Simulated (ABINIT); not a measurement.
# Calculated records

```cif
data_gaas
_symmetry_space_group_name_H-M 'F-43m'
_symmetry_Int_Tables_number 216
_cell_length_a 5.5279
_cell_length_b 5.5279
_cell_length_c 5.5279
_cell_angle_alpha 90.000
_cell_angle_beta 90.000
_cell_angle_gamma 90.000
_cell_volume 168.92
loop_
_atom_site_label
_atom_site_type_symbol
_atom_site_symmetry_multiplicity
_atom_site_Wyckoff_symbol
_atom_site_fract_x
_atom_site_fract_y
_atom_site_fract_z
_atom_site_occupancy
Ga1 Ga 4 a 0.00000 0.00000 0.00000 1
As1 As 4 d 0.25000 0.25000 0.75000 1
_calc_subject 'GaAs (F-43m): Raman and infrared activity'
_calc_method 'DFT LDA, scalar-relativistic, plane waves, HGH norm-conserving pseudopotentials'
_calc_program 'ABINIT 10.8.3'
_calc_settings_of_one_run 'cutoff 20 Ha, 8×8×8 k-mesh, nonlocal form Legendre, fixed occupations, q point (0, 0, 0), field response on, Raman on, tolvrs 1.00e-10'
_calc_notes 'The program’s warnings: Pseudopotential file pspxc: 1, not equal TO input ixc: 7 
 and input ival=0 not equal disk file ival=4
. These are harmonic frequencies at zero temperature: anharmonic shifts and linewidths and thermal expansion are left out. The HGH files keep few electrons and have no core correction, which is cheap but rough for As and Ga.'
_calc_space_group_after_relaxation 'F-43m'
_calc_volume_per_atom '21.1 Å³'
_calc_highest_optical_zone_centre_mode_no_lo_to_term '271.7 cm⁻¹'
_calc_highest_mode_moved_by_the_lo_to_term '290.6 cm⁻¹'
_calc_mean_high_frequency_dielectric_constant '12.1'
_calc_largest_born_charge_in_size_third_of_the_trace '2.00 e'
_calc_mean_static_dielectric_constant '13.9'
_calc_imaginary_optical_modes_at_the_zone_centre_no_q_mesh_in_this_session 'none'
```

Wall times in the study that this comes from, which may hold more runs than are used here (ABINIT, LDA, GaAs, 2 atoms), on shared hosts:

| run | k-mesh | cutoff | hardware | wall time |
| --- | --- | --- | --- | --- |
| single point | 6×6×6 | 20 Ha | 4 MPI ranks of Arm Neoverse V1 | 1.6 s |
| relax cell and atoms | 12×12×12 | 26 Ha | 4 MPI ranks of Arm Neoverse V1 | 32 s |
| single point | 8×8×8 | 20 Ha | 4 MPI ranks of Arm Neoverse V1 | 3.6 s |
| non-self-consistent bands | 12×12×12 | 20 Ha | 4 MPI ranks of Arm Neoverse V1 | 3.1 s |
| zone-centre linear response | 8×8×8 | 20 Ha | 4 MPI ranks of Arm Neoverse V1 | 6.7 min |
| zone-centre analysis | 8×8×8 | 20 Ha | 1 thread of Arm Neoverse V1 | 0.77 s |

Each time is that of one step. Some steps read the files of earlier runs, which need not all be listed here.

[Host names and launcher messages were left out of these logs when they were recorded.]

[Logs are printed without paths, hosts, clocks, repeated set-up lines and the standing remarks that a program may print on its own settings, such as how far it seeks lower states.]

[Hosts, paths, dates, database ids (printed as entryN), source tags and the programs' standing remarks are cut or masked in the printed files.]
